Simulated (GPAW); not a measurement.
Two runs for the Y L₃ edge of atom 1 in YB2 (P6/mmm). Run A: GPAW, LDA, excited-electron core hole (neutral cell), 24-atom cell with 6.6 Å between holes, 4×4×3 k points, dipole transitions, Gaussian full width 1.5 eV up to 4 eV, rising linearly to 3.5 eV at 25 eV. Run B differs in one choice.

Energy from the lowest empty level; intensity scaled to a mean of 1 over the first 20 eV:

```
E (eV)     A     B
  -2.0  0.00  0.00
  -1.5  0.01  0.01
  -1.0  0.04  0.06
  -0.5  0.17  0.19
   0.0  0.37  0.35
   0.5  0.54  0.48
   1.0  0.66  0.70
   1.5  0.92  1.10
   2.0  1.32  1.55
   2.5  1.72  1.99
   3.0  2.15  2.50
   3.5  2.61  3.00
   4.0  2.96  3.20
   4.5  3.00  2.97
   5.0  2.75  2.55
   5.5  2.38  2.10
   6.0  2.03  1.70
   6.5  1.69  1.42
   7.0  1.37  1.22
   7.5  1.11  1.05
   8.0  0.92  0.89
   8.5  0.78  0.76
   9.0  0.68  0.70
   9.5  0.64  0.69
  10.0  0.64  0.69
  10.5  0.65  0.65
  11.0  0.62  0.57
  11.5  0.56  0.48
  12.0  0.48  0.40
  12.5  0.41  0.34
  13.0  0.35  0.31
  13.5  0.31  0.29
  14.0  0.30  0.29
  14.5  0.31  0.31
  15.0  0.34  0.34
  15.5  0.37  0.37
  16.0  0.41  0.41
  16.5  0.45  0.44
  17.0  0.48  0.46
  17.5  0.49  0.48
  18.0  0.50  0.49
  18.5  0.49  0.49
  19.0  0.48  0.49
  19.5  0.47  0.48
  20.0  0.45  0.48
  20.5  0.45  0.49
  21.0  0.47  0.51
  21.5  0.49  0.55
  22.0  0.53  0.58
  22.5  0.56  0.61
  23.0  0.60  0.63
  23.5  0.63  0.65
  24.0  0.65  0.65
  24.5  0.68  0.66
  25.0  0.71  0.66
  25.5  0.73  0.66
  26.0  0.75  0.66
  26.5  0.76  0.66
  27.0  0.76  0.67
  27.5  0.75  0.68
  28.0  0.73  0.69
  28.5  0.71  0.69
  29.0  0.69  0.69
  29.5  0.67  0.68
  30.0  0.64  0.66
  30.5  0.62  0.63
  31.0  0.60  0.60
  31.5  0.59  0.57
  32.0  0.57  0.55
```

Question: What was changed?
a) the broadening
b) the plane-wave cutoff
c) the volume of the cell
d) the size of the supercell

(d): run B changes the supercell atoms from 24 to 6, and the k mesh follows the cell. Against the first run the r.m.s. difference is 11 %. The highest intensity below 24 eV goes from 4.4 eV (3.03) to 4.0 eV (3.20). Other settings could leave a like mark; this is the one that was changed.

Run times and hardware (GPAW, LDA, YB2, cutoff 430 eV), all on 4 MPI ranks of Arm Neoverse V2, shared host:

| run | atoms | k-mesh | spectrum's k-mesh | empty bands | core hole | wall time |
| --- | --- | --- | --- | --- | --- | --- |
| SCF | 3 | 9×9×7 | – | – | – | 4.4 s |
| core-level spectrum | 24 | 4×4×3 | 4×4×3 | 216 | XCH | 4.8 min |
| core-level spectrum (altered settings) | 6 | 8×8×3 | 8×8×3 | 57 | XCH | 14 s |

[Banner, clock and machine lines of the logs are left out without a mark of their own.]

[Logs are printed without paths, hosts, clocks, repeated set-up lines and the standing remarks that a program may print on its own settings, such as how far it seeks lower states.]

[Hosts, paths, dates, database ids (printed as entryN), source tags and the programs' standing remarks are cut or masked in the printed files.]

[Lists of maxima count a maximum above −3 eV only where it reaches 4 % of the highest in the window and stands out from its surroundings by 2 % of it (1.5 % where it reaches 55 %); shoulders and weaker maxima are passed over, and of the rest the first, up to two pre-edge ones and the few strongest are named.]
